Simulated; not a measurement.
# Mg_i (4-fold void) (+2) in a 96-atom cell of MgH2 (P4_2/mnm), part 2 of 2

One charge state (+2) of a self-interstitial in MgH2 (P4_2/mnm), run in a cell of 96 host atoms with 1 Mg put in.

Plane-wave PAW DFT, PBE; relaxation and single points of a defect supercell at fixed charge in a uniform background.

So far: Set-up; Relaxing the atoms, PBE.

## 3. Single point on the relaxed structure

Level of this step: plane-wave PAW DFT, PBE; single point of a charged defect supercell on the structure relaxed with PBE.

The relaxed structure is kept and the sampling changed to a 2×2×2 shifted mesh. This run also reports how far each state near the gap is spread.

The sampling is now a 2×2×2 shifted mesh.

The input, qp2.point/input.yaml:

```yaml
crystal:
  checkpoint: "../qp2.relax.run"
  host: checkpoint
total_charge: 2
basis:
  ecutwfc: 420
  xc_grid: 2
hamiltonian:
  xc: pbe
kpoints:
  mp_grid: { grid: [2, 2, 2], shift: [0.5, 0.5, 0.5] }
scf:
  occupations: { method: fermi_dirac, width: 0.01 }
  max_iter: 60
output:
  forces: true
  eigenvalues: true
  charged_corrections:
    epsilon: [3.95, 3.95, 4.0]
    static_epsilon: [11.34, 11.34, 8.61]
    defect_position: [0.4375, 0.6875, 0.5625]
  eigenstates: { localisation: true }
  populations: true
  band_densities: [{ bands: [v1, v1] }, { bands: [c1, c1] }]
  write_density: true
  write_potential: true
  volumetric_format: npy
  elf: true
checkpoint:
  read: "../qp2.relax.run"
  write: "../qp2.point.run"
  compress: false
  write_wavefunctions: false
  write_every: 100000
```

Launch:

```sh
$ dft run input.yaml --threads 4 --pin off --max-ram 6594MiB --backend cpu --events-out ev --progress --plain --runs-dir out
```

Numbers of over 12 decimals in the logs are rounded to 6 here.

The log of the run:

```text
[...]
crystal.checkpoint: the structure is that of <dir>, a `relax` run, at its step 8: its result, under pbe at a charge of 2 e; 97 atoms read, 0 with a starting moment; crystal.structure_sha256 for this input is
[...]
Crystal: 97 atoms, lattice volume = 983.289 Å³
Basis set: ecut = 420 eV, 19225 PW (Γ), exchange–correlation on 150×150×180 points (8 copies of the dense FFT grid, shifted against one another)
Bands: 293, of which v1, the nominal top of the filled ones, is band 196 counted from 1 (195 counted from 0)
Symmetry: 1 space group operations
[...]
k-points: 4 of 8 (time reversal used)
[...]
iter 1 solved again at ethr=9.95e-8 eV; its pass at ethr=3.10e-3 eV (dr2=3.90e-4 eV) is discarded
[...]
SCF iter   4: F=-64526.792734 eV  HF=-64526.792734 eV  |F-HF|=3.04e-8  |Δ(HF+E_count)|=   2.34e-7  Δρ=3.48e-6  dr2=7.95e-8  ethr=2.55e-11  ⟨swp⟩=14.8  Hψ=9006  notcnv=0
SCF 1 converged in 4 iterations: F = -64526.792734 eV  dr2 = 7.95e-8
[...]
SCF converged after 4 iterations
Free energy (F): -64526.792734 eV
[...]
Internal energy: -64526.792734 eV  (E = F + TS)
E sigma→0 (E₀):  -64526.792734 eV
Fermi energy:    3.908340 eV
[...]
--- Forces (eV/Å), atoms counted from 1 ---
  atom   1  Mg     0.00245368     0.00150444     0.00437952
  atom   2  Mg     0.00215113     0.00375816     0.00339057
  [... 37 atoms left out ...]
  atom  40  Mg    -0.00574890    -0.00079726    -0.00261423
  [... 1 atom left out ...]
  atom  42  H      0.00774360    -0.00753389    -0.00106099
  atom  43  H      0.00304472     0.00281746     0.00372649
  atom  44  H      0.00132564    -0.01121859    -0.00173826
  [... 8 atoms left out ...]
  atom  53  H     -0.00259875    -0.00063167     0.00385812
  [... 28 atoms left out ...]
  atom  82  H      0.00275067     0.00012692     0.00552959
  atom  83  H     -0.00096573     0.01046375    -0.00188039
  [... 3 atoms left out ...]
  atom  87  Mg     0.00556852     0.00103978    -0.00203970
  [... 5 atoms left out ...]
  atom  93  H     -0.00843441     0.00741818    -0.00122917
  [... 3 atoms left out ...]
  atom  97  Mg    -0.00005518     0.00068638    -0.00014976
  max |Σ_I F_I| component: 6.51e-6 eV/Å
[...]
F Makov-Payne    = n/a  (the rows are of the electrons' constant alone; dft place-levels tells what screens the charge)
[...]
--- Band table (eV) ---
[...]
[... further k-points left out ...]
--- Löwdin populations: 97 sites ---
  site symbol       q [e]
     0     Mg      8.5429
     1     Mg      8.5377
  [... 37 atoms left out ...]
    39     Mg      8.5581
  [... 1 atom left out ...]
    41      H      1.6699
    42      H      1.6793
    43      H      1.6543
  [... 8 atoms left out ...]
    52      H      1.6696
  [... 28 atoms left out ...]
    81      H      1.6696
    82      H      1.6543
  [... 3 atoms left out ...]
    86     Mg      8.5581
  [... 5 atoms left out ...]
    92      H      1.6699
  [... 3 atoms left out ...]
    96     Mg      8.6366
  spilling = 0.006329 (of n_electrons = 392.000000)
--- Band densities, each state counted as filled ---
  window                                       electrons  max residual (eV)  cut levels
  bands: [v1, v1]                               2.000000             1.0e-9           0
  bands: [c1, c1]                               2.000000             6.8e-5           0
```

The job ended after 76 s (4 threads of Arm Neoverse V2, shared host; peak memory 4.7 GiB; 4.8 min of CPU time).

Under PBE at a 2×2×2 shifted mesh the largest force component on this structure is 0.01 eV/Å.

States next to the filling edge at the first k-point, on the run's own zero (eigenstates.tsv). The participation number counts the atoms that a state is spread over, of 97; bands count from 0.

| spin | band | energy (eV) | occupation | participation | largest share on | share |
| --- | --- | --- | --- | --- | --- | --- |
| both | 190 | 1.690 | 2.00 | 48.7 | H41 | 0.04 |
| both | 191 | 1.711 | 2.00 | 45.0 | H32 | 0.04 |
| both | 192 | 1.767 | 2.00 | 41.1 | H29 | 0.04 |
| both | 193 | 1.783 | 2.00 | 47.1 | H11 | 0.04 |
| both | 194 | 1.812 | 2.00 | 38.2 | H60 | 0.05 |
| both | 195 | 1.929 | 2.00 | 59.1 | H17 | 0.03 |
| both | 196 | 5.837 | 0.00 | 86.2 | Mg26 | 0.02 |
| both | 197 | 6.080 | 0.00 | 79.7 | Mg87 | 0.02 |
| both | 198 | 6.377 | 0.00 | 87.2 | H42 | 0.02 |
| both | 199 | 6.495 | 0.00 | 46.3 | H83 | 0.05 |
| both | 200 | 6.665 | 0.00 | 65.6 | H82 | 0.03 |

Under PBE at the first k-point of a 2×2×2 shifted mesh, the highest filled state is spread over 59 of 97 atoms, and the lowest empty one, 3.91 eV above it, is spread over 86 of 97 atoms.

Löwdin populations of the atoms near the centre, and their excess over far atoms of the same element, which can also hold differences between inequivalent host sites (the log counts sites from 0):

| atom | distance from the centre (Å) | electrons | excess |
| --- | --- | --- | --- |
| Mg97 | 0.75 | 8.637 | 0.097 |
| H42 | 1.58 | 1.670 | -0.012 |
| H93 | 1.58 | 1.670 | -0.012 |
| H44 | 1.99 | 1.654 | -0.028 |
| H83 | 2.00 | 1.654 | -0.028 |
| H53 | 2.53 | 1.670 | -0.012 |
| H82 | 2.53 | 1.670 | -0.012 |
| Mg40 | 2.62 | 8.558 | 0.018 |

Smooth density of the highest filled band in the ac plane at fractional y = 0.688, through the centre, with atoms of H within 0.45 Å of it.

Ten steps, logarithmic in the rise over the least value, from '_' (0.01 × 1e-2 Å⁻³) to '@' (2.20 × 1e-2 Å⁻³), each cell a mean:
```
--::....--==++++==::..__..::----::....::==++****==::__..::--==
**++--..__::==++++==::....--++**++==::..::==******==::..--++**
%%%%**==--....::----::....::==**####++--....--++++==--..::==**
++****++++==--::........__..::==++**++==--::....::::....__..--
..--============--::..________..::------------::::....________
____......::----==--::....________........::::----------::::..
::....________..::::::::::::..____....::::......::--==++++++==
++--::....::::::::......::::::::..__..::--====--::..::==++****
++++--....::--======::....::::::..____..--==++**++::..::--==++
====--::__..::--==++==--::....::........::--++++++==::__..::--
::::::::..::::::::------::::......::::::--------==--::..____..
......::--====--::......::::........::--======--::......::::::
++--....--++****==::..__..::::::..__..--==++**==--..__::==++**
%%##++--..--++****==--..__::--====--....--==++++==::__::==**%%
@@@@%%**--..::==++++--::__..--++**++--....::--==--::..__--++%%
##%%%%##++--....::----::..__..--==++==--::....::::....____::==
--==++++++==--::..::::::..______..::::::::::......::....____..
____............::::::::::::..______________..::::::::::::::..
::......::::::::....::::------::....__..............::--------
--::..::--==++++==::....::------::....::--====--::....::--====
--::::..--++**##**++--......::--::::....--==++++==--..__..::--
::::..__..--++****++==::..______..______..--==++++==::..__....
::::::....::----====--::..________......::::--------::..____..
....::::--====--::....____________..::--======--::..______....
```
Columns run along a (10.9 Å), rows up along c (12.8 Å). Atoms in or near the plane, at fractional coordinates: H at (0.02, 0.37), H at (0.02, 0.87), H at (0.53, 0.36), H at (0.53, 0.87).

Smooth density of the lowest empty band in the ac plane at fractional y = 0.688, through the centre, with atoms of H within 0.45 Å of it.

Ten steps, logarithmic in the rise over the least value, from '0' (0.51 × 1e-3 Å⁻³) to '9' (7.32 × 1e-3 Å⁻³), each cell a mean:
```
4567777666666654456777655667765
5467777644566665456777643456776
5446777642245554335677652135566
4445666666533344445666665433344
4566766678865334566776556765323
5677887789987655678887667787543
6788888889999877788888777888765
6789998878999988899998777788776
6678999876788888999888765566665
5666789986456778999987765334444
4677778887766546899998877654211
3567888888888765689998777776530
2467887777888886568887667787753
3567787655678887667887435777764
3567888754466777667888765566665
2467787776544556667899887766554
3356776677764334567888778876543
4556666567776434567788667888754
5667766557777655677777766788865
6677776545677666677887655678876
6666777642455566766788752456666
6666567653223346676567764224455
5677666665543334677655666544334
4677877666665544567776666666543
```
Columns run along a (10.9 Å), rows up along c (12.8 Å). Atoms in or near the plane, at fractional coordinates: H at (0.02, 0.37), H at (0.02, 0.87), H at (0.53, 0.36), H at (0.53, 0.87).

Electrostatic potential energy in the ac plane at fractional y = 0.688, through the centre, with atoms of H within 0.45 Å of it. With pseudopotentials it is smooth inside the atoms' cores, unlike the true potential.

Values in eV, 13 rows by 16 columns, each cell a mean:
```
  5   6   5   4   5   6   6   6   6   7   5   4   5   6   6   5
 -5   3   0  -2   4   7   7   6  -6   3   2   0   4   7   7   5
  7   6   0 -15 -10   3   7   7   7   6   1 -14 -14   1   7   8
  5   5   5   2  -1   2   5   6   5   3   4   1  -7  -2   5   6
  1  -7  -4   4   5   4   3   3   3  -3  -7   1   4   5   6   6
  5  -5 -15  -3   4   5   0 -13  -8   0  -4  -3   3   7   8   8
  7   6   3   1   4   6   5  -5 -13  -3   3   3   5   6   7   7
 -4   5   5   3   4   7   7   4  -3   2   4   4   5   7   7   4
  3   4  -1  -8  -1   6   7   7  -1   3   1  -5  -1   5   7   7
  7   6   3 -11 -16  -1   6   7   7   6   3 -11 -20  -6   5   7
  3   0   3   4   1   2   5   6   3   1   4   3  -3  -4   3   5
  3 -11 -15   0   5   7   7   7   2 -14 -14   0   4   6   6   7
  7   3  -5  -2   4   6   7   8   7   1  -7  -2   4   7   7   8
```
Columns run along a (10.9 Å; values clipped at the 3rd and 97th percentile), rows up along c (12.8 Å). Atoms in or near the plane, at fractional coordinates: H at (0.02, 0.37), H at (0.02, 0.87), H at (0.53, 0.36), H at (0.53, 0.87).

## 4. A run that was set up wrongly

The same state is set up once more, with less care.

The input, qp2.try1/input.yaml:

```yaml
crystal:
  lattice:
    - [0.0, 9.03249264, 6.02609445]
    - [9.03249264, 0.0, 6.02609445]
    - [9.03249264, 9.03249264, 0.0]
  atoms:
    - { symbol: Mg, position: [0.12264241, 0.12668431, 0.1266796] }
    - { symbol: Mg, position: [0.37170199, 0.37609206, 0.37245443] }
[... 21 atom lines left out ...]
    - { symbol: H, position: [0.28470089, 0.47362623, 0.62234791] }
[... 15 atom lines left out ...]
    - { symbol: Mg, position: [0.2317206, 0.75825732, 0.76695146] }
[... 1 atom line left out ...]
    - { symbol: H, position: [0.27892508, 0.75520787, 0.58090718] }
    - { symbol: H, position: [0.22381175, 0.53446459, 0.86872419] }
    - { symbol: H, position: [0.47165186, 0.77796212, 0.64152026] }
[... 8 atom lines left out ...]
    - { symbol: H, position: [0.49359718, -0.02922959, 0.36586636] }
[... 28 atom lines left out ...]
    - { symbol: H, position: [0.72094809, 0.74333631, 0.4192103] }
    - { symbol: H, position: [0.5281799, 0.72144892, 0.35826788] }
[... 1 atom line left out ...]
    - { symbol: Mg, position: [0.64665434, 0.60274357, 0.65972127] }
[... 1 atom line left out ...]
    - { symbol: Mg, position: [0.50848502, 0.48152868, 0.4924566] }
[... 5 atom lines left out ...]
    - { symbol: H, position: [0.5053926, 0.52874014, 0.63437447] }
[... 3 atom lines left out ...]
    - { symbol: Mg, position: [0.49991506, 0.74972859, 0.4998801] }
  host:
    repeats: [2, 2, 2]
    atoms:
      - { symbol: Mg, position: [0.25, 0.25, 0.25] }
      - { symbol: Mg, position: [0.75, 0.75, 0.75] }
      # ... 10 more atoms of the perfect host
total_charge: 2
basis:
  ecutwfc: 420
  xc_grid: 2
hamiltonian:
  xc: pbe
  pseudopotentials: { kind: nc }
kpoints:
  mp_grid: { grid: [1, 1, 1] }
scf:
  occupations: { method: fixed }
  max_iter: 50
output:
  forces: true
  eigenvalues: true
  charged_corrections:
    epsilon: [3.95, 3.95, 4.0]
    static_epsilon: [11.34, 11.34, 8.61]
    defect_position: [0.4375, 0.6875, 0.5625]
magnetization:
  spin_polarized: true
  spin_orbit: true
```

The log of the run:

```text
Error: 2 input errors — fix all and re-run
  1. inconsistent input (magnetization.spin_orbit, magnetization.noncollinear): true requires noncollinear: true — spin–orbit coupling acts on 2-spinor wavefunctions; set both flags
  2. inconsistent input (magnetization.spin_orbit, hamiltonian.pseudopotentials.kind): true requires a fully-relativistic hamiltonian.pseudopotentials.kind (nc_fr or paw_fr), or kind: all_electron without datasets and paw, which then solves Dirac's equation [...]
```

Wall time 0.01 s (4 threads); peak memory 0.12 GiB.

The program refused the input before any cycle.

The program's message: “Error: 2 input errors — fix all and re-run”

The fault put into the input: spin-orbit coupling on scalar files.

What was changed: magnetization = {"spin_polarized": true, "spin_orbit": true} and hamiltonian.pseudopotentials = {"kind": "nc"}.

From the caveats of place-levels on the PBE run of this state at a 2×2×2 shifted mesh, each cut to its opening words:

- charge +2: how wide its charge is, is not read beside other atoms or cores, and a band state would take no correction

## 5. What came out

```
charge                                                                 : +2
total moment                                                           : none, the run has no spin polarisation
energy gained in the first finished relaxation of this state as set up : 4.62 eV, from the start as set up
largest displacement from the places given at the start                : 0.75 Å
neighbours of Mg97                                                     : H 1.84, H 1.84, H 1.97, H 1.97, H 1.97, H 1.97 Å
correction by place-levels, image charge and alignment (PBE)           : 1.10 eV
highest filled state at the first k-point                              : spread over 59 of 97 atoms
lowest empty state at the first k-point                                : 3.91 eV above it, spread over 86 of 97 atoms
```

**Reading.** At charge +2 the cell relaxes by 4.62 eV from its start (a figure that depends in part on that start) in its first finished relaxation; after the last one (PBE) atoms stand up to 0.75 Å from the places given at the start; at the first k-point the highest filled state is spread over 59 of 97 atoms and the lowest empty one lies 3.91 eV above it. place-levels (PBE) holds charge +2 at 0 μB, and puts (+2/+1) at 3.34 eV above the valence top, with a gap of 3.72 eV. The energy fell by 4.623 eV from the randomly displaced start; against the sites as typed, Mg97 ends farthest off, by 0.75 Å, once the mean shift is taken out. Mg97 ends 0.75 Å from where it was put, so the defect's name tells the start alone. What this leaves open: PBE makes the gap too small and tends to spread out bound carriers.

[Logs are printed without paths, hosts, clocks, repeated set-up lines and the standing remarks that a program may print on its own settings, such as how far it seeks lower states.]

[Hosts, paths, dates, database ids (printed as entryN), source tags and the programs' standing remarks are cut or masked in the printed files.]

[A defect's name tells the site on which it was built; relaxed atoms can leave that site.]

[For some hosts the program warned that the k-mesh of the response run may be too coarse for force constants and the static dielectric constant; such warnings are not shown here.]
